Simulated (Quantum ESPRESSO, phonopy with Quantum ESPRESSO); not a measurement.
# AlAs (F-43m): phonons against volume, part 7 of 9

Aim: how the vibrations of AlAs shift with volume, and the expansion that follows.

What experiment has found for this phase:
- heat capacity C_P per formula unit 45.8 J/mol/K and bulk modulus 77 GPa near room temperature (given in “High-Throughput Prediction of Finite-Temperature Properties using the Quasi-Harmonic Approximation”, 2016, arXiv:1603.06924)

Quantum ESPRESSO 7.5; DFT LDA, scalar-relativistic, plane waves, GBRV ultrasoft pseudopotentials.

So far. Step 12 (Lattice dynamics at this volume, V/V0 1.015): The time given is that of the 2 pw.x runs on displaced cells behind this step. Step 13 (Ground state at this cell, V/V0 0.985): The run ends at a pressure of 1.18 GPa.

**14. Zone-centre response**

In a polar crystal the Born charges and ε∞ give the long-range dipole term that a finite supercell misses. They are those of this k-mesh and were not tested on a denser one; where the gap is small they converge slowly, and the LO modes with them.

The input, ph.in:

```
phonons
&inputph
   prefix = 'x'
   outdir = './tmp'
   fildyn = 'x.dyn'
   tr2_ph = 1.0d-18
   epsil = .true.
/
0.000000000 0.000000000 0.000000000
```

The input, scf.in:

```
&control
   calculation = 'scf'
   prefix = 'x'
   outdir = './tmp'
   pseudo_dir = './pseudo'
   tprnfor = .true.
   tstress = .true.
/
&system
   ibrav = 0
   nat = 2
   ntyp = 2
   ecutwfc = 30.0
   ecutrho = 180.0
   occupations = 'fixed'
   nbnd = 6
/
&electrons
   conv_thr = 1.0d-12
   mixing_beta = 0.7
   electron_maxstep = 100
/
ATOMIC_SPECIES
 Al     26.9815  Al.upf
 As     74.9216  As.upf
CELL_PARAMETERS angstrom
     0.000000000    2.804122647    2.804122647
     2.804122647    0.000000000    2.804122647
     2.804122647    2.804122647    0.000000000
ATOMIC_POSITIONS crystal
 Al     0.000000000   0.000000000   0.000000000
 As     0.250000000   0.250000000   0.250000000
K_POINTS automatic
 8 8 8 0 0 0
```

The run is started by

```console
$ OMP_NUM_THREADS=1 mpirun -n 8 ph.x -nk 8 -in ph.in > ph.out
```

The log of the run:

```text
[banner, memory and clock lines left out]
Program PHONON v.7.5

     ./tmp/x.save/

     IMPORTANT: XC functional enforced from input :
     Exchange-correlation= PZ
                           (   1   1   0   0   0   0   0)
     Any further DFT definition will be discarded
     Please, verify this is what you really want

     G-vector sticks info

     Reading collected, re-writing distributed wavefunctions in ./tmp/

     Number and degeneracy of irreps per q-point
       N         xq(1)         xq(2)         xq(3)   N irreps
[...]
freq (    1) =      -0.210927 [THz] =      -7.035765 [cm-1]
     freq (    2) =      -0.210927 [THz] =      -7.035765 [cm-1]
     freq (    3) =      -0.210927 [THz] =      -7.035765 [cm-1]
     freq (    4) =      10.982350 [THz] =     366.331758 [cm-1]
     freq (    5) =      10.982350 [THz] =     366.331758 [cm-1]
     freq (    6) =      10.982350 [THz] =     366.331758 [cm-1]
 **************************************************************************

     Mode symmetry, T_d (-43m)  point group:

     freq (   1-   3) =         -7.0  [cm-1]   --> T_2  G_15 P_4   I+R
     freq (   4-   6) =        366.3  [cm-1]   --> T_2  G_15 P_4   I+R
```

Wall time 15 s (8 MPI ranks of Arm Neoverse V1, shared host).

ε∞:

```
9.97 0.00 0.00
0.00 9.97 0.00
0.00 0.00 9.97
```

The Born charges sum to zero within 0.084 e; the rest is removed before use. Acoustic frequencies in this log differ from zero by the error of the sum rule, which ph.x does not impose.

**15. Forces on a displaced cell**

One atom (for the harmonic constants) or a pair of atoms (for the cubic ones) is moved by a few hundredths of an ångström; the forces on all atoms give a column of force constants. The threshold is tight because the forces are small.

System of this step: AlAs. The cell holds 54 atoms: 27 Al and 27 As. Cell: a = 11.897 Å, b = 11.897 Å, c = 11.897 Å, α = 60.0°, β = 60.0°, γ = 60.0°. It derives from AlAs, repeated 3×3×3.

The input, disp-00001.in:

```
&control
   calculation = 'scf'
   prefix = 'x'
   outdir = './tmp'
   pseudo_dir = './pseudo'
   tprnfor = .true.
   disk_io = 'none'
/
&system
   ibrav = 0
   nat = 54
   ntyp = 2
   ecutwfc = 30.0
   ecutrho = 180.0
   occupations = 'fixed'
   nbnd = 110
/
&electrons
   conv_thr = 1.0d-11
   mixing_beta = 0.7
   electron_maxstep = 100
/
ATOMIC_SPECIES
 Al     26.9815  Al.upf
 As     74.9216  As.upf
CELL_PARAMETERS angstrom
     0.000000000    8.412367942    8.412367942
     8.412367942    0.000000000    8.412367942
     8.412367942    8.412367942    0.000000000
ATOMIC_POSITIONS crystal
 Al     0.001681112   0.000000000   0.000000000
 Al     0.333333333   0.000000000   0.000000000
 Al     0.666666667   0.000000000   0.000000000
 Al     0.000000000   0.333333333   0.000000000
 Al     0.333333333   0.333333333   0.000000000
 Al     0.666666667   0.333333333   0.000000000
 Al     0.000000000   0.666666667   0.000000000
 Al     0.333333333   0.666666667   0.000000000
 Al     0.666666667   0.666666667   0.000000000
 Al     0.000000000   0.000000000   0.333333333
 Al     0.333333333   0.000000000   0.333333333
 Al     0.666666667   0.000000000   0.333333333
 Al     0.000000000   0.333333333   0.333333333
 Al     0.333333333   0.333333333   0.333333333
 Al     0.666666667   0.333333333   0.333333333
 Al     0.000000000   0.666666667   0.333333333
 Al     0.333333333   0.666666667   0.333333333
 Al     0.666666667   0.666666667   0.333333333
 Al     0.000000000   0.000000000   0.666666667
 Al     0.333333333   0.000000000   0.666666667
 Al     0.666666667   0.000000000   0.666666667
 Al     0.000000000   0.333333333   0.666666667
 Al     0.333333333   0.333333333   0.666666667
 Al     0.666666667   0.333333333   0.666666667
 Al     0.000000000   0.666666667   0.666666667
 Al     0.333333333   0.666666667   0.666666667
 Al     0.666666667   0.666666667   0.666666667
 As     0.083333333   0.083333333   0.083333333
 As     0.416666667   0.083333333   0.083333333
 As     0.750000000   0.083333333   0.083333333
 As     0.083333333   0.416666667   0.083333333
 As     0.416666667   0.416666667   0.083333333
 As     0.750000000   0.416666667   0.083333333
 As     0.083333333   0.750000000   0.083333333
 As     0.416666667   0.750000000   0.083333333
 As     0.750000000   0.750000000   0.083333333
 As     0.083333333   0.083333333   0.416666667
 As     0.416666667   0.083333333   0.416666667
 As     0.750000000   0.083333333   0.416666667
 As     0.083333333   0.416666667   0.416666667
 As     0.416666667   0.416666667   0.416666667
 As     0.750000000   0.416666667   0.416666667
 As     0.083333333   0.750000000   0.416666667
 As     0.416666667   0.750000000   0.416666667
 As     0.750000000   0.750000000   0.416666667
 As     0.083333333   0.083333333   0.750000000
 As     0.416666667   0.083333333   0.750000000
 As     0.750000000   0.083333333   0.750000000
 As     0.083333333   0.416666667   0.750000000
 As     0.416666667   0.416666667   0.750000000
 As     0.750000000   0.416666667   0.750000000
 As     0.083333333   0.750000000   0.750000000
 As     0.416666667   0.750000000   0.750000000
 As     0.750000000   0.750000000   0.750000000
K_POINTS automatic
 2 2 2 0 0 0
```

The run is started by

```console
$ OMP_NUM_THREADS=1 mpirun -n 4 pw.x -nk 4 -in disp-00001.in > disp-00001.out
```

The log of the run:

```text
[banner, memory and clock lines left out]
Program PWSCF v.7.5

     Message from routine setup:
     using ibrav=0 with symmetry is DISCOURAGED, use correct ibrav instead

     G-vector sticks info

     bravais-lattice index     =            0
     lattice parameter (alat)  =      22.4819  a.u.
     unit-cell volume          =    8034.9166 (a.u.)^3
     number of atoms/cell      =           54
     number of atomic types    =            2
     number of electrons       =       216.00
[...]
atom    1 type  1   force =    -0.00021479   -0.00576448   -0.00576448
     atom    2 type  1   force =    -0.00013787    0.00033893    0.00033893
     atom    3 type  1   force =     0.00014264    0.00033701    0.00033701
[...]
atom   53 type  2   force =     0.00002524    0.00001184    0.00001184
     atom   54 type  2   force =     0.00000005   -0.00001215   -0.00001215

     Total force =     0.010069     Total SCF correction =     0.000002
     Message from routine punch:
     Nothing written, as per user request (disk_io='none')
[key lines of the parts left out:]
!    total energy              =   -1255.95835316 Ry
convergence has been achieved in  17 iterations
```

The job ended after 9.6 min (4 MPI ranks).

**16. Phonons, V/V0 0.985**

This step: DFT LDA, scalar-relativistic, plane waves, GBRV ultrasoft pseudopotentials (phonopy with Quantum ESPRESSO 4.10.0 / 7.5).

Run time: 9.6 min. Hardware: 8 threads; 73 min of CPU time.

Phonopy, LO-TO term from ph.x's tensors. Phonon branches along the path, in cm⁻¹:

| point | branch 1 | branch 2 | branch 3 | branch 4 | branch 5 | branch 6 |
| --- | --- | --- | --- | --- | --- | --- |
| Γ | 0 | 0 | 0 | 367 | 367 | 400 |
| halfway | 78 | 78 | 150 | 353 | 353 | 401 |
| X | 92 | 92 | 220 | 332 | 332 | 390 |
| halfway | 93 | 105 | 216 | 333 | 334 | 384 |
| U | 93 | 129 | 205 | 335 | 340 | 372 |
| jump to K | 93 | 129 | 205 | 335 | 340 | 372 |
| halfway | 63 | 98 | 157 | 359 | 360 | 382 |
| Γ | 0 | 0 | 0 | 367 | 367 | 400 |
| halfway | 55 | 55 | 149 | 361 | 361 | 392 |
| L | 71 | 71 | 214 | 353 | 353 | 370 |
| halfway | 89 | 118 | 203 | 343 | 356 | 360 |
| W | 115 | 121 | 201 | 334 | 352 | 358 |
| halfway | 104 | 106 | 212 | 333 | 337 | 379 |
| X | 92 | 92 | 220 | 332 | 332 | 390 |

The phonon branches as a text plot (rows in cm⁻¹):

```
    393 |**************          **************                **
    377 |              ****     *              *****         **
    360 |*******           **********************************
    343 |       ***     ******                      *****  ****
    326 |          *******                               ********
    310 |
    293 |
    276 |
    259 |
    243 |
    226 |            **                                        **
    209 |          **  ****                     *******    ****
    192 |         *        ***                 *       ****
    176 |       **            **             **
    159 |                       *
    142 |     **           *                *
    126 |                ** **   **                   ******
    109 |    *         **     **           *         *  ******
     92 |       **************  *  **               * **      ***
     75 |  ** **              ** **      **    *******
     59 |    *                  *  **       ***
     42 | ***                    **  *  *  *
     25 | *                        ***   **
      8 |*                           ****
         Γ           X  U|K            Γ         L        W     X
```

No mode is imaginary beyond numerical noise along the path. The highest zone-centre mode (no LO–TO term) moved by +1.8 % for a volume change of -1.5 %.

The time given is that of the 2 pw.x runs on displaced cells behind this step.

**17. Self-consistent run, V/V0 1.03**

A tight ground state at this cell gives the energy of this member; its pressure is the stress at this cutoff, which can carry an offset from the finite basis.

This step: DFT LDA, scalar-relativistic, plane waves, GBRV ultrasoft pseudopotentials (Quantum ESPRESSO 7.5).

System of this step: AlAs. It takes space group F-43m (No. 216, cubic). The conventional cell has a = 5.692 Å, b = 5.692 Å, c = 5.692 Å, α = 90.00°, β = 90.00°, γ = 90.00°. Nearest to Al lie 4 As at 2.46 Å. As has 4 Al at 2.46 Å nearest. Farther neighbours are not listed.

Edit scf.in of step 14 so:

```diff
@@ -26,5 +26,5 @@
 CELL_PARAMETERS angstrom
-     0.000000000    2.804122647    2.804122647
-     2.804122647    0.000000000    2.804122647
-     2.804122647    2.804122647    0.000000000
+     0.000000000    2.846190751    2.846190751
+     2.846190751    0.000000000    2.846190751
+     2.846190751    2.846190751    0.000000000
 ATOMIC_POSITIONS crystal
```

The run is started by

```console
$ OMP_NUM_THREADS=1 mpirun -n 8 pw.x -nk 8 -in scf.in > scf.out
```

The log of the run:

```text
[banner, memory and clock lines left out]
Program PWSCF v.7.5

     Message from routine setup:
     using ibrav=0 with symmetry is DISCOURAGED, use correct ibrav instead

     G-vector sticks info

     bravais-lattice index     =            0
     lattice parameter (alat)  =       7.6064  a.u.
     unit-cell volume          =     311.1850 (a.u.)^3
     number of atoms/cell      =            2
     number of atomic types    =            2
     number of electrons       =         8.00
[...]
atom    2 type  2   force =     0.00000000    0.00000000   -0.00000000

     Total force =     0.000000     Total SCF correction =     0.000000

     Computing stress (Cartesian axis) and pressure

          total   stress  (Ry/bohr**3)                   (kbar)     P=      -20.97
[...]
0.00000000  -0.00014252   0.00000000            0.00      -20.97        0.00
   0.00000000   0.00000000  -0.00014252            0.00        0.00      -20.97

     XML data file, charge density, pseudopotentials, collected wavefunctions
[key lines of the parts left out:]
!    total energy              =     -46.51738899 Ry
convergence has been achieved in   9 iterations
```

It took 1.6 s on 8 MPI ranks.

The run ends at a pressure of -2.10 GPa.

**18. Born charges and dielectric tensor**

In a polar crystal the Born charges and ε∞ give the long-range dipole term that a finite supercell misses. They are those of this k-mesh and were not tested on a denser one; where the gap is small they converge slowly, and the LO modes with them.

ph.in is that of step 14.

scf.in is that of step 17.

The run is started by

```console
$ OMP_NUM_THREADS=1 mpirun -n 8 ph.x -nk 8 -in ph.in > ph.out
```

The log of the run:

```text
[banner, memory and clock lines left out]
Program PHONON v.7.5

     ./tmp/x.save/

     IMPORTANT: XC functional enforced from input :
     Exchange-correlation= PZ
                           (   1   1   0   0   0   0   0)
     Any further DFT definition will be discarded
     Please, verify this is what you really want

     G-vector sticks info

     Reading collected, re-writing distributed wavefunctions in ./tmp/

     Number and degeneracy of irreps per q-point
       N         xq(1)         xq(2)         xq(3)   N irreps
[...]
freq (    1) =      -0.172328 [THz] =      -5.748240 [cm-1]
     freq (    2) =      -0.172328 [THz] =      -5.748240 [cm-1]
     freq (    3) =      -0.172328 [THz] =      -5.748240 [cm-1]
     freq (    4) =      10.428039 [THz] =     347.841928 [cm-1]
     freq (    5) =      10.428039 [THz] =     347.841928 [cm-1]
     freq (    6) =      10.428039 [THz] =     347.841928 [cm-1]
 **************************************************************************

     Mode symmetry, T_d (-43m)  point group:

     freq (   1-   3) =         -5.7  [cm-1]   --> T_2  G_15 P_4   I+R
     freq (   4-   6) =        347.8  [cm-1]   --> T_2  G_15 P_4   I+R
```

Elapsed: 15 s, on 8 MPI ranks; 2 min of CPU time.

ε∞:

```
10.37  0.00  0.00
 0.00 10.37  0.00
 0.00  0.00 10.37
```

The Born charges sum to zero within 0.089 e; the rest is removed before use. Acoustic frequencies in this log differ from zero by the error of the sum rule, which ph.x does not impose.

**19. A displaced supercell**

One atom (for the harmonic constants) or a pair of atoms (for the cubic ones) is moved by a few hundredths of an ångström; the forces on all atoms give a column of force constants. The threshold is tight because the forces are small.

System of this step: AlAs. The cell holds 54 atoms: 27 Al and 27 As. Its edges and angles: a = 12.075 Å, b = 12.075 Å, c = 12.075 Å, α = 60.0°, β = 60.0°, γ = 60.0°. It derives from AlAs, repeated 3×3×3.

Edit disp-00001.in of step 15 so:

```diff
@@ -26,7 +26,7 @@
 CELL_PARAMETERS angstrom
-     0.000000000    8.412367942    8.412367942
-     8.412367942    0.000000000    8.412367942
-     8.412367942    8.412367942    0.000000000
+     0.000000000    8.538572253    8.538572253
+     8.538572253    0.000000000    8.538572253
+     8.538572253    8.538572253    0.000000000
 ATOMIC_POSITIONS crystal
- Al     0.001681112   0.000000000   0.000000000
+ Al     0.001656265   0.000000000   0.000000000
  Al     0.333333333   0.000000000   0.000000000
```

The run is started by

```console
$ OMP_NUM_THREADS=1 mpirun -n 4 pw.x -nk 4 -in disp-00001.in > disp-00001.out
```

The log of the run:

```text
[banner, memory and clock lines left out]
Program PWSCF v.7.5

     Message from routine setup:
     using ibrav=0 with symmetry is DISCOURAGED, use correct ibrav instead

     G-vector sticks info

     bravais-lattice index     =            0
     lattice parameter (alat)  =      22.8191  a.u.
     unit-cell volume          =    8401.9941 (a.u.)^3
     number of atoms/cell      =           54
     number of atomic types    =            2
     number of electrons       =       216.00
[...]
atom    1 type  1   force =    -0.00018708   -0.00515410   -0.00515410
     atom    2 type  1   force =    -0.00013912    0.00032193    0.00032193
     atom    3 type  1   force =     0.00014411    0.00031833    0.00031833
[...]
atom   53 type  2   force =     0.00002663    0.00000807    0.00000807
     atom   54 type  2   force =    -0.00000001   -0.00001168   -0.00001168

     Total force =     0.008923     Total SCF correction =     0.000002
     Message from routine punch:
     Nothing written, as per user request (disk_io='none')
[key lines of the parts left out:]
!    total energy              =   -1255.94631462 Ry
convergence has been achieved in  18 iterations
```

Elapsed: 11 min, on 4 MPI ranks; 43 min of CPU time.

**20. Phonons, V/V0 1.03**

This step: DFT LDA, scalar-relativistic, plane waves, GBRV ultrasoft pseudopotentials (phonopy with Quantum ESPRESSO 4.10.0 / 7.5).

Run time: 11 min. Hardware: 8 threads.

No mode is imaginary beyond numerical noise along the path. The highest zone-centre mode (no LO–TO term) moved by -3.4 % for a volume change of +3.0 %.

The time given is that of the 2 pw.x runs on displaced cells behind this step.

**21. Ground state at this cell, V/V0 0.97**

A tight ground state at this cell gives the energy of this member; its pressure is the stress at this cutoff, which can carry an offset from the finite basis.

This step: DFT LDA, scalar-relativistic, plane waves, GBRV ultrasoft pseudopotentials (Quantum ESPRESSO 7.5).

System of this step: AlAs. The structure is cubic, space group F-43m (No. 216). Conventional cell: a = 5.580 Å, b = 5.580 Å, c = 5.580 Å, α = 90.00°, β = 90.00°, γ = 90.00°. Al has 4 As at 2.42 Å nearest. Nearest to As lie 4 Al at 2.42 Å. Farther neighbours are not listed.

Edit scf.in of step 18 so:

```diff
@@ -26,5 +26,5 @@
 CELL_PARAMETERS angstrom
-     0.000000000    2.846190751    2.846190751
-     2.846190751    0.000000000    2.846190751
-     2.846190751    2.846190751    0.000000000
+     0.000000000    2.789815650    2.789815650
+     2.789815650    0.000000000    2.789815650
+     2.789815650    2.789815650    0.000000000
 ATOMIC_POSITIONS crystal
```

The run is started by

```console
$ OMP_NUM_THREADS=1 mpirun -n 8 pw.x -nk 8 -in scf.in > scf.out
```

The log of the run:

```text
[banner, memory and clock lines left out]
Program PWSCF v.7.5

     Message from routine setup:
     using ibrav=0 with symmetry is DISCOURAGED, use correct ibrav instead

     G-vector sticks info

     bravais-lattice index     =            0
     lattice parameter (alat)  =       7.4557  a.u.
     unit-cell volume          =     293.0577 (a.u.)^3
     number of atoms/cell      =            2
     number of atomic types    =            2
     number of electrons       =         8.00
[...]
atom    2 type  2   force =    -0.00000000   -0.00000000    0.00000000

     Total force =     0.000000     Total SCF correction =     0.000000

     Computing stress (Cartesian axis) and pressure

          total   stress  (Ry/bohr**3)                   (kbar)     P=       24.61
[...]
-0.00000000   0.00016730   0.00000000           -0.00       24.61        0.00
  -0.00000000   0.00000000   0.00016730           -0.00        0.00       24.61

     XML data file, charge density, pseudopotentials, collected wavefunctions
[key lines of the parts left out:]
!    total energy              =     -46.51727657 Ry
convergence has been achieved in   9 iterations
```

It took 1.4 s on 8 MPI ranks.

The run ends at a pressure of 2.46 GPa.

**22. Born charges and dielectric tensor**

In a polar crystal the Born charges and ε∞ give the long-range dipole term that a finite supercell misses. They are those of this k-mesh and were not tested on a denser one; where the gap is small they converge slowly, and the LO modes with them.

ph.in is that of step 18.

scf.in is that of step 21.

The run is started by

```console
$ OMP_NUM_THREADS=1 mpirun -n 8 ph.x -nk 8 -in ph.in > ph.out
```

The log of the run:

```text
[banner, memory and clock lines left out]
Program PHONON v.7.5

     ./tmp/x.save/

     IMPORTANT: XC functional enforced from input :
     Exchange-correlation= PZ
                           (   1   1   0   0   0   0   0)
     Any further DFT definition will be discarded
     Please, verify this is what you really want

     G-vector sticks info

     Reading collected, re-writing distributed wavefunctions in ./tmp/

     Number and degeneracy of irreps per q-point
       N         xq(1)         xq(2)         xq(3)   N irreps
[...]
freq (    1) =      -0.313278 [THz] =     -10.449821 [cm-1]
     freq (    2) =      -0.313278 [THz] =     -10.449821 [cm-1]
     freq (    3) =      -0.313278 [THz] =     -10.449821 [cm-1]
     freq (    4) =      11.180226 [THz] =     372.932197 [cm-1]
     freq (    5) =      11.180226 [THz] =     372.932197 [cm-1]
     freq (    6) =      11.180226 [THz] =     372.932197 [cm-1]
 **************************************************************************

     Mode symmetry, T_d (-43m)  point group:

     freq (   1-   3) =        -10.4  [cm-1]   --> T_2  G_15 P_4   I+R
     freq (   4-   6) =        372.9  [cm-1]   --> T_2  G_15 P_4   I+R
```

The job ended after 11 s (8 MPI ranks).

The Born charges sum to zero within 0.083 e; the rest is removed before use. Acoustic frequencies in this log differ from zero by the error of the sum rule, which ph.x does not impose.

[end of part 7 of 9]

[Logs are printed without paths, hosts, clocks, repeated set-up lines and the standing remarks that a program may print on its own settings, such as how far it seeks lower states.]

[Hosts, paths, dates, database ids (printed as entryN), source tags and the programs' standing remarks are cut or masked in the printed files.]

[A step with changed settings may run another functional than the one named; its input shows which.]

[Of the runs on displaced cells, only some may be shown.]
